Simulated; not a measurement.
# Optical response of a layer of MnH2O2 (model structure)

A sheet has no bulk dielectric constant, so the results for MnH2O2 (model structure) are given per area. The cell was made here by substitution or stacking, whether or not such a phase is known.

Method: DFT, PBE+U, plane-wave PAW, default files, scalar-relativistic, independent-particle optical response without local fields.

## Step 1: The structure

The cell holds 5 atoms: 1 Mn, 2 O and 2 H. Its edges and angles: a = 3.131 Å, b = 3.131 Å, c = 31.711 Å, α = 90.0°, β = 90.0°, γ = 60.0°. All Mg replaced by Mn in a single layer of MgH2O2. Vacuum lies along c. The height across the vacuum is the one that the program set for its solve, not the one typed.

## Step 2: Relaxation

The structure was built or cut out here, so it is relaxed before any spectrum is computed.

This step: DFT, PBE+U, plane-wave PAW, default files, scalar-relativistic, relaxation.

input.yaml

```yaml
crystal:
  lattice:
    - [3.13108537, 0.0, 0.0]
    - [1.56554269, 2.71159947, 0.0]
    - [0.0, 0.0, 19.9770838]
  atoms:
    - { symbol: Mn, position: [0.3333, 0.3333, 0.5], spin: 4.0 }
    - { symbol: O, position: [0.0, 0.0, 0.5520372] }
    - { symbol: O, position: [0.6666, 0.6666, 0.4479628] }
    - { symbol: H, position: [0.9717, 0.9717, 0.5990063] }
    - { symbol: H, position: [0.6949, 0.6949, 0.4009937] }
  periodic: [true, true, false]
magnetization:
  spin_polarized: true
kpoints:
  mp_grid: { grid: [10, 10, 1] }
scf:
  occupations: { method: fermi_dirac, width: 0.05 }
hamiltonian:
  xc: pbe
  pseudopotentials: { kind: paw }
  hubbard: [{ species: Mn, l: d, u_eff: 3.9 }]
output:
  forces: true
  stress: true
relax:
  f_tol: 0.02
  max_steps: 50
  cell: {}
```

Launch:

```
$ dft run input.yaml --threads 4 --pin off --max-ram 8192MiB --backend cpu --events-out ev --progress --plain --runs-dir out
```

Numbers of over 12 decimals in the logs are rounded to 6 here.

The program printed:

```text
Warning: crystal.periodic: the lattice vector that does not repeat stood 0.000° off the slab's normal, 19.977 Å along it as the deck builds it. The run solves the slab on a vector along the normal, 31.711 Å long, with every atom where it was (on the deck's vector they left 16.02 Å outside them, and the widest stretch free of ions among them is 1.04 Å). A fractional position that the run reports is one of the run's ce [...]
crystal.periodic: the lattice vector that does not repeat stood 0.000° off the slab's normal, 19.977 Å along it as the deck builds it. The run solves the slab on a vector along the normal, 31.711 Å long, with every atom where it was (on the deck's vector they left 16.02 Å outside them, and the widest stretch free of ions among them is 1.04 Å). A fractional position that the run reports is one of the run's cell, which [...]
Mn: projections on atomic orbitals take those of the free atom [Ne] 3s2 3p6 3d5 4s2, of charge +0.00 (hamiltonian.pseudopotentials.projection_atoms); the dataset's partial waves leave at most 9.0e-7 of an orbital's norm unspanned inside its sphere
O: projections on atomic orbitals take those of the free atom [He] 2s2 2p4, of charge +0.00 (hamiltonian.pseudopotentials.projection_atoms); the dataset's partial waves leave at most 1.9e-8 of an orbital's norm unspanned inside its sphere
H: projections on atomic orbitals take those of the free atom 1s1, of charge +0.00 (hamiltonian.pseudopotentials.projection_atoms); the dataset's partial waves leave at most 1.2e-11 of an orbital's norm unspanned inside its sphere
Engine: dft, x86_64-unknown-linux-gnu
Pseudopotentials: kind: paw
Pseudopotential: Mn, paw, valence charge 15, recommended cutoff 420 eV (normal), Mn.paw
Pseudopotential: O, paw, valence charge 6, recommended cutoff 420 eV (normal), O.paw
Pseudopotential: H, paw, valence charge 1, recommended cutoff 420 eV (normal), H.paw
Functional definition: PBE
  parameter kappa = 0.804
  parameter beta = 0.066725
  exchange = pbe_x(kappa = kappa, mu = beta*pi^2/3)
  correlation = pbe_c(beta = beta)
Crystal: 5 atoms, lattice volume = 269.238 Å³
Basis set: ecut = 420 eV, 5229 PW (Γ), exchange–correlation on 48×48×432 points (8 copies of the dense FFT grid, shifted against one another)
Bands: 22, of which v1, the nominal top of the filled ones, is band 15 counted from 1 (14 counted from 0)
Symmetry: 4 space group operations
Space group: C2/m (ITA 12), of the structure as read, at distance tolerance 6.5e-5 Å
Magnetic group: BNS 12.58 (UNI 65), of the structure as read, at distance tolerance 6.5e-5 Å
k-points: 31 of 100
Non-local potential: Mn, projectors of the file, l = 0: 3, l = 1: 2, l = 2: 3, l = 3: 1
Non-local potential: O, projectors of the file, l = 0: 2, l = 1: 2, l = 2: 1
Non-local potential: H, projectors of the file, l = 0: 2, l = 1: 1
PAW form: soft (Blöchl's): semilocal exchange-correlation on the pseudo side does not see the compensation charge
PAW one-centre angular grid: Mn, 590 points (default); XC on 64 Gauss nodes
PAW one-centre angular grid: O, 110 points (default); XC on 64 Gauss nodes
PAW one-centre angular grid: H, 110 points (default); XC on 64 Gauss nodes
Initial density: superposition of atomic densities (neutral atoms: chi_scale 0, normalization atom)
Starting moments: Σ|m| = 4 μB on 1 of 5 sites
Initial wavefunctions: pseudopotential atomic-orbital guess
Functional: x = pbe(κ = 0.804, μ = 0.219515), c = pbe(β = 0.066725)
SCF iter   1: F=—  HF=-5068.334851 eV  |F-HF|=—  |Δ(HF+E_count)|=         —  Δρ=4.55e-2 (↑4.55e-2 ↓3.59e-2)  dr2=1.23e1  dr2_m=1.55e0  M=5.000 μB ∫|m|=5.000 μB  β_m=1.00  ethr=3.10e-3  ⟨swp⟩=12.1  Hψ=10016  notcnv=0
preconditioner: auto → Resta (q_TF=auto, 1.882 Å⁻¹)  ε∞=1.4  [insulator: Δε(μ)=3.456 eV  Ē_g=15.604 eV  σ=0.050 eV  W_gap=1.00  n_scr=18 (ndim 8)  ℏωp=10.4 eV  f_vac=0.790  D(μ)=0.00/eV (n_scr^D=0)  ε∞_Penn≈1.4  vacuum switching on, ρ_ref=1.8e-2 e/Å³]
spin=Collinear: Resta preconditioning applied to the charge; magnetization (m = ρ↑ − ρ↓) channel mixes plain (no charge-response kernel on spin).
SCF iter   2: F=—  HF=-5064.945178 eV  |F-HF|=—  |Δ(HF+E_count)|=    3.39e0  Δρ=1.22e-2 (↑1.22e-2 ↓1.15e-2)  dr2=1.51e0  dr2_m=2.35e-3  M=5.000 μB ∫|m|=5.000 μB  β_m=0.30  ethr=3.10e-3  ⟨swp⟩=3.7  Hψ=3276  notcnv=0  defer=140
SCF iter   3: F=—  HF=-5064.745209 eV  |F-HF|=—  |Δ(HF+E_count)|=   2.00e-1  Δρ=7.98e-3 (↑7.45e-3 ↓7.98e-3)  dr2=2.60e-1  dr2_m=3.53e-3  M=5.000 μB ∫|m|=5.000 μB  β_m=0.30  ethr=3.10e-3  ⟨swp⟩=4.6  Hψ=3263  notcnv=0  defer=116
SCF iter   4: F=—  HF=-5064.766647 eV  |F-HF|=—  |Δ(HF+E_count)|=   2.14e-2  Δρ=2.11e-3 (↑2.08e-3 ↓2.11e-3)  dr2=2.51e-2  dr2_m=1.92e-3  M=5.000 μB ∫|m|=5.000 μB  β_m=0.30  ethr=8.96e-4  ⟨swp⟩=4.3  Hψ=2964  notcnv=0  defer=96
SCF iter   5: F=—  HF=-5064.804136 eV  |F-HF|=—  |Δ(HF+E_count)|=   3.75e-2  Δρ=7.53e-4 (↑7.53e-4 ↓7.18e-4)  dr2=1.94e-3  dr2_m=7.99e-4  M=5.000 μB ∫|m|=5.000 μB  β_m=0.30  ethr=8.67e-5  ⟨swp⟩=3.9  Hψ=2865  notcnv=0  defer=104
SCF iter   6: F=—  HF=-5064.824650 eV  |F-HF|=—  |Δ(HF+E_count)|=   2.05e-2  Δρ=4.45e-4 (↑3.48e-4 ↓4.45e-4)  dr2=2.93e-4  dr2_m=2.67e-4  M=5.000 μB ∫|m|=5.000 μB  β_m=1.00  ethr=6.68e-6  ⟨swp⟩=2.9  Hψ=2657  notcnv=0  defer=103
SCF iter   7: F=—  HF=-5064.836046 eV  |F-HF|=—  |Δ(HF+E_count)|=   1.14e-2  Δρ=1.79e-4 (↑1.79e-4 ↓1.16e-4)  dr2=2.00e-4  dr2_m=8.96e-6  M=5.000 μB ∫|m|=5.000 μB  β_m=0.30  ethr=1.01e-6  ⟨swp⟩=2.9  Hψ=2848  notcnv=0  defer=101
SCF iter   8: F=—  HF=-5064.840868 eV  |F-HF|=—  |Δ(HF+E_count)|=   4.82e-3  Δρ=9.94e-5 (↑9.94e-5 ↓7.99e-5)  dr2=5.68e-6  dr2_m=1.75e-5  M=5.000 μB ∫|m|=5.000 μB  β_m=0.30  ethr=6.90e-7  ⟨swp⟩=2.4  Hψ=2207  notcnv=0  defer=100
Mixer restart at iter 8: flushing history
spin-set hold released at iteration 8 (settled: charge residual and site-moment steps within their bounds): the magnetisation degrees of freedom join the quasi-Newton model from the next iteration; the mixer history was flushed
SCF iter   9: F=—  HF=-5064.843319 eV  |F-HF|=—  |Δ(HF+E_count)|=   2.45e-3  Δρ=1.13e-4 (↑1.13e-4 ↓8.30e-5)  dr2=4.43e-6  dr2_m=2.23e-5  M=5.000 μB ∫|m|=5.000 μB  β_m=0.65  ethr=1.96e-8  ⟨swp⟩=3.0  Hψ=2750  notcnv=0  defer=103
SCF iter  10: F=—  HF=-5064.845791 eV  |F-HF|=—  |Δ(HF+E_count)|=   2.47e-3  Δρ=5.67e-5 (↑3.55e-5 ↓5.67e-5)  dr2=1.47e-5  dr2_m=1.95e-6  M=5.000 μB ∫|m|=5.000 μB  β_m=0.63  ethr=1.53e-8  ⟨swp⟩=3.1  Hψ=3362  notcnv=0  defer=103
[...]
--- The result so far, ahead of a search for a lower minimum behind the relaxation; the run's own can be another ---
--- Relaxed structure (10 steps of the walk, 10 accepted, 2 SCFs on fresh bases) ---
  F+E_penalty+E_count = -5065.38856406 eV   max|allowed force component| = 1.522e-3 eV/Å   (the final SCF, on the basis selected at the relaxed cell)
  cell:  # Å, volume = 315.6563 Å³
    - [3.390325, 9.850436597119224e-5, 0]
    - [1.695248, 2.936058, 0]
    - [0, 0, 31.711429]
  atoms:
    - { symbol: Mn, position: [0.333300, 0.333300, 0.314982] }
    - { symbol: O, position: [-2.6613172354019034e-5, -2.6613172354018692e-5, 0.348667] }
    - { symbol: O, position: [0.666627, 0.666627, 0.281298] }
    - { symbol: H, position: [0.999969, 0.999969, 0.379153] }
    - { symbol: H, position: [0.666631, 0.666631, 0.250812] }
--- Search for a lower minimum behind the relaxation: the rows below count on from the relaxation's ---
SCF iter   1: F=—  HF=-5068.303300 eV  |F-HF|=—  |Δ(HF+E_count)|=         —  Δρ=3.90e-2 (↑3.90e-2 ↓3.37e-2)  dr2=1.22e1  dr2_m=1.31e0  M=5.000 μB ∫|m|=5.000 μB  β_m=1.00  ethr=3.10e-3  ⟨swp⟩=11.0  Hψ=9204  notcnv=0
preconditioner: auto → Resta (q_TF=auto, 1.833 Å⁻¹)  ε∞=1.4  [insulator: Δε(μ)=3.625 eV  Ē_g=14.559 eV  σ=0.050 eV  W_gap=1.00  n_scr=18 (ndim 8)  ℏωp=9.6 eV  f_vac=0.789  D(μ)=0.00/eV (n_scr^D=0)  ε∞_Penn≈1.4  vacuum switching on, ρ_ref=1.5e-2 e/Å³]
spin=Collinear: Resta preconditioning applied to the charge; magnetization (m = ρ↑ − ρ↓) channel mixes plain (no charge-response kernel on spin).
SCF iter   2: F=—  HF=-5064.997854 eV  |F-HF|=—  |Δ(HF+E_count)|=    3.31e0  Δρ=1.05e-2 (↑1.05e-2 ↓1.05e-2)  dr2=1.25e0  dr2_m=1.73e-3  M=5.000 μB ∫|m|=5.000 μB  β_m=1.00  ethr=3.10e-3  ⟨swp⟩=3.8  Hψ=3602  notcnv=0  defer=142
SCF iter   3: F=—  HF=-5065.132208 eV  |F-HF|=—  |Δ(HF+E_count)|=   1.34e-1  Δρ=7.14e-3 (↑7.14e-3 ↓7.11e-3)  dr2=2.88e-1  dr2_m=1.39e-4  M=5.000 μB ∫|m|=5.000 μB  β_m=1.00  ethr=3.10e-3  ⟨swp⟩=4.2  Hψ=2793  notcnv=0  defer=133
SCF iter   4: F=—  HF=-5065.232958 eV  |F-HF|=—  |Δ(HF+E_count)|=   1.01e-1  Δρ=1.33e-3 (↑1.33e-3 ↓1.23e-3)  dr2=1.56e-2  dr2_m=2.37e-4  M=5.000 μB ∫|m|=5.000 μB  β_m=1.00  ethr=9.91e-4  ⟨swp⟩=5.8  Hψ=3448  notcnv=0  defer=97
SCF iter   5: F=—  HF=-5065.313243 eV  |F-HF|=—  |Δ(HF+E_count)|=   8.03e-2  Δρ=6.04e-4 (↑6.04e-4 ↓5.34e-4)  dr2=2.86e-3  dr2_m=2.25e-4  M=5.000 μB ∫|m|=5.000 μB  β_m=1.00  ethr=5.40e-5  ⟨swp⟩=4.1  Hψ=3429  notcnv=0  defer=87
SCF iter   6: F=—  HF=-5065.349086 eV  |F-HF|=—  |Δ(HF+E_count)|=   3.58e-2  Δρ=2.75e-4 (↑2.75e-4 ↓2.00e-4)  dr2=2.70e-4  dr2_m=3.12e-5  M=5.000 μB ∫|m|=5.000 μB  β_m=1.00  ethr=9.87e-6  ⟨swp⟩=2.6  Hψ=2492  notcnv=0  defer=85
SCF iter   7: F=—  HF=-5065.368621 eV  |F-HF|=—  |Δ(HF+E_count)|=   1.95e-2  Δρ=1.51e-4 (↑1.51e-4 ↓1.22e-4)  dr2=2.01e-4  dr2_m=1.42e-6  M=5.000 μB ∫|m|=5.000 μB  β_m=1.00  ethr=9.30e-7  ⟨swp⟩=2.4  Hψ=2511  notcnv=0  defer=85
SCF iter   8: F=—  HF=-5065.378723 eV  |F-HF|=—  |Δ(HF+E_count)|=   1.01e-2  Δρ=8.33e-5 (↑8.33e-5 ↓5.80e-5)  dr2=4.90e-6  dr2_m=1.31e-5  M=5.000 μB ∫|m|=5.000 μB  β_m=0.30  ethr=6.92e-7  ⟨swp⟩=2.1  Hψ=2187  notcnv=0  defer=85
Mixer restart at iter 8: flushing history
spin-set hold released at iteration 8 (site moments contracting): the magnetisation degrees of freedom join the quasi-Newton model from the next iteration; the mixer history was flushed
SCF iter   9: F=—  HF=-5065.383702 eV  |F-HF|=—  |Δ(HF+E_count)|=   4.98e-3  Δρ=8.62e-5 (↑8.62e-5 ↓5.50e-5)  dr2=3.62e-6  dr2_m=1.38e-5  M=5.000 μB ∫|m|=5.000 μB  β_m=0.65  ethr=1.69e-8  ⟨swp⟩=3.0  Hψ=2692  notcnv=0  defer=81
SCF iter  10: F=—  HF=-5065.388564 eV  |F-HF|=—  |Δ(HF+E_count)|=   4.86e-3  Δρ=3.30e-5 (↑2.24e-5 ↓3.30e-5)  dr2=2.70e-6  dr2_m=1.54e-6  M=5.000 μB ∫|m|=5.000 μB  β_m=0.72  ethr=1.25e-8  ⟨swp⟩=3.0  Hψ=3242  notcnv=0  defer=81
SCF iter  11: F=—  HF=-5065.388565 eV  |F-HF|=—  |Δ(HF+E_count)|=   1.21e-6  Δρ=2.67e-5 (↑2.67e-5 ↓1.97e-5)  dr2=3.95e-6  dr2_m=4.03e-7  M=5.000 μB ∫|m|=5.000 μB  β_m=0.63  ethr=9.32e-9  ⟨swp⟩=2.9  Hψ=2420  notcnv=0  defer=81
SCF iter  12: F=—  HF=-5065.388564 eV  |F-HF|=—  |Δ(HF+E_count)|=   1.02e-6  Δρ=7.38e-6 (↑5.85e-6 ↓7.38e-6)  dr2=1.97e-7  dr2_m=7.46e-8  M=5.000 μB ∫|m|=5.000 μB  β_m=0.68  ethr=9.32e-9  ⟨swp⟩=2.5  Hψ=2246  notcnv=0  defer=81
SCF iter  13: F=-5065.388564 eV  HF=-5065.388564 eV  |F-HF|=3.39e-9  |Δ(HF+E_count)|=   6.54e-9  Δρ=1.20e-6 (↑4.80e-7 ↓1.20e-6)  dr2=4.56e-9  dr2_m=1.10e-9  M=5.000 μB ∫|m|=5.000 μB  ethr=3.45e-10  ⟨swp⟩=3.0  Hψ=2968  notcnv=0
SCF 1 converged in 13 iterations: F = -5065.388564 eV  dr2 = 4.56e-9
a single-point calculation of the run's input, under the relaxation's own `scf.mixing.negative_modes` where the relaxation goes by `scf.lower_state_search: light` itself or types `scf.max_iter`, was made at the relaxed geometry, from the atoms, in 13 SCF iterations in all. It converged +0.0 meV from the relaxation's final energy, with moments (4.31, 0.02, 0.02, 0.00, 0.00 Bohr magnetons, atom by atom), which does not count as lower, and the relaxation's result stands. No further magnetic order was relaxed to its end, and one can end lower (see `relax.adjacent_minimum`).
SCF converged after 8 iterations
an eigenvalue changed by more than its tolerance at an iteration that met the thresholds in force, so the SCF went on 1 time: the last check found none over its tolerance
Magnetization: 5.0000 μB (17.0000 up, 12.0000 down)
Absolute magnetization: 5.0003 μB (∫|ρ↑−ρ↓|, with the PAW one-centre terms)
Spin contamination: 0.0055 ħ² per cell (⟨S²⟩ above its minimum at these occupations)
Per-site moments (μB) at R_I (Å): [(4.313578, 0.919816), (0.024090, 0.398792), (0.024090, 0.398792), (0.00307235, 0.398792), (0.00307235, 0.398792)]
Free energy (F): -5065.388564 eV
Harris-Foulkes:  -5065.388564 eV  (|F-HF|=3.18e-11)
Internal energy: -5065.388564 eV  (E = F + TS)
E sigma→0 (E₀):  -5065.388564 eV
Fermi energy:    -2.339807 eV
--- Per-component energies (eV) ---
  E_band       = -667.435930
  E_kinetic    = 674.868518
  E_local      = -55404.991598  (includes V_loc(G=0)·N_el)
  E_nonlocal   = 355.449691
  E_hartree    = 27225.918787
  E_xc         = -274.427904
  E_vxc        = -350.413318  (∫ρ·V_xc dr)
  E_hubbard    = 0.419137  (on-site DFT+U / exact-exchange correction)
  E_vhub       = -9.291639  (the Hubbard potential's part of the band-sum identity)
  E_paw        = -1626.500193  (= ΣΔE_a)
  E_vpaw       = -384.897584  (= ΣTr[D̂ρ^β])
  E_aug_tail   = 0.002422  (compensation charges beyond the density's cutoff)
  E_ewald      = 23983.872577
  E_smearing   = -0.000000  (= −TS)
  E_closure    = 0.000000  (closes the sum)
  Σ components = -5065.388564   (vs F -5065.388564, Δ=0.00e0)
--- Forces (eV/Å), atoms counted from 1 ---
  atom   1  Mn     0.00000000     0.00000000     0.00000000
  atom   2  O     -0.00003128    -0.00001806     0.00152167
  atom   3  O      0.00003128     0.00001806    -0.00152167
  atom   4  H     -0.00001197    -0.00000691    -0.00081647
  atom   5  H      0.00001197     0.00000691     0.00081647
  max |Σ_I F_I| component: 0.00e0 eV/Å
--- 2D stress c σ (N/m, compression-positive) ---
        0.023871      -0.000948      -0.000000
       -0.000948       0.024965      -0.000000
       -0.000000      -0.000000       0.000000
  P = ½ c Tr σ = 0.0244 N/m
--- Relaxed structure (10 steps of the walk, 10 accepted, 2 SCFs on fresh bases) ---
  F+E_penalty+E_count = -5065.38856406 eV   max|allowed force component| = 1.522e-3 eV/Å   (the final SCF, on the basis selected at the relaxed cell)
  cell:  # Å, volume = 315.6563 Å³
    - [3.390325, 9.850436597119224e-5, 0]
    - [1.695248, 2.936058, 0]
    - [0, 0, 31.711429]
  atoms:
    - { symbol: Mn, position: [0.333300, 0.333300, 0.314982] }
    - { symbol: O, position: [-2.6613172354019034e-5, -2.6613172354018692e-5, 0.348667] }
    - { symbol: O, position: [0.666627, 0.666627, 0.281298] }
    - { symbol: H, position: [0.999969, 0.999969, 0.379153] }
    - { symbol: H, position: [0.666631, 0.666631, 0.250812] }
```

It took 50 s on 4 threads of Intel Xeon Platinum 8488C (Sapphire Rapids), shared host; peak memory 0.98 GiB; 3.1 min of CPU time.

With the open boundary the program solves in a cell lengthened to 31.7 Å along the normal; volumes below are of that cell.

Step by step:

| step | energy less that of the first step (eV) | largest force component (eV/Å) | volume (Å³) |
| --- | --- | --- | --- |
| 1 | 0.0000 | 0.8582 | 269.24 |
| 2 | -0.3789 | 0.3617 | 286.83 |
| 3 | -0.4659 | 0.1962 | 304.51 |
| 4 | -0.4694 | 0.0498 | 307.26 |
| 5 | -0.4701 | 0.0181 | 307.26 |
| 6 | -0.4709 | 0.0860 | 307.14 |
| 7 | -0.4710 | 0.0003 | 307.24 |
| 8* | -0.5340 | 0.0097 | 307.24 |
| 9 | -0.5373 | 0.0058 | 313.11 |
| 10 | -0.5354 | 0.0014 | 316.25 |
| 11 | -0.5360 | 0.0002 | 315.66 |
| 12* | -0.5428 | 0.0015 | 315.66 |
| 12* | -0.5428 | 0.0015 | 315.66 |

Relaxation steps marked * repeat the geometry before them on a plane-wave basis chosen anew for their cell, so energy and pressure can jump there.

Forces are held to the 4 operations that the run works with; a distortion that breaks them can't arise in this run.

| cell as run | before | after | change |
| --- | --- | --- | --- |
| a (Å) | 3.131 | 3.390 | +8.3 % |
| b (Å) | 3.131 | 3.390 | +8.3 % |

The atoms that moved most (Å, along periodic axes as changes of fractional coordinates times the final cell, across vacuum about the mean position):

| atom | dx | dy | dz | length |
| --- | --- | --- | --- | --- |
| H4 | 0.144 | 0.083 | 0.057 | 0.176 |
| H5 | -0.144 | -0.083 | -0.057 | 0.176 |
| O2 | 0.000 | 0.000 | 0.029 | 0.029 |
| O3 | 0.000 | 0.000 | -0.029 | 0.029 |

Final coordinates:

```cif
data_structure
_symmetry_space_group_name_H-M 'P 1'
_symmetry_Int_Tables_number 1
_cell_length_a 3.3903
_cell_length_b 3.3903
_cell_length_c 31.7114
_cell_angle_alpha 90.000
_cell_angle_beta 90.000
_cell_angle_gamma 59.997
_cell_volume 315.66
loop_
_atom_site_label
_atom_site_type_symbol
_atom_site_fract_x
_atom_site_fract_y
_atom_site_fract_z
_atom_site_occupancy
Mn1 Mn 0.33330 0.33330 0.31498 1
O2 O 0.99997 0.99997 0.34867 1
O3 O 0.66663 0.66663 0.28130 1
H4 H 0.99997 0.99997 0.37915 1
H5 H 0.66663 0.66663 0.25081 1
```

The relaxation ends with a largest force component of 0.0015 eV/Å.

[end of part 1 of 2]

[Logs are printed without paths, hosts, clocks, repeated set-up lines and the standing remarks that a program may print on its own settings, such as how far it seeks lower states.]

[Hosts, paths, dates, database ids (printed as entryN), source tags and the programs' standing remarks are cut or masked in the printed files.]
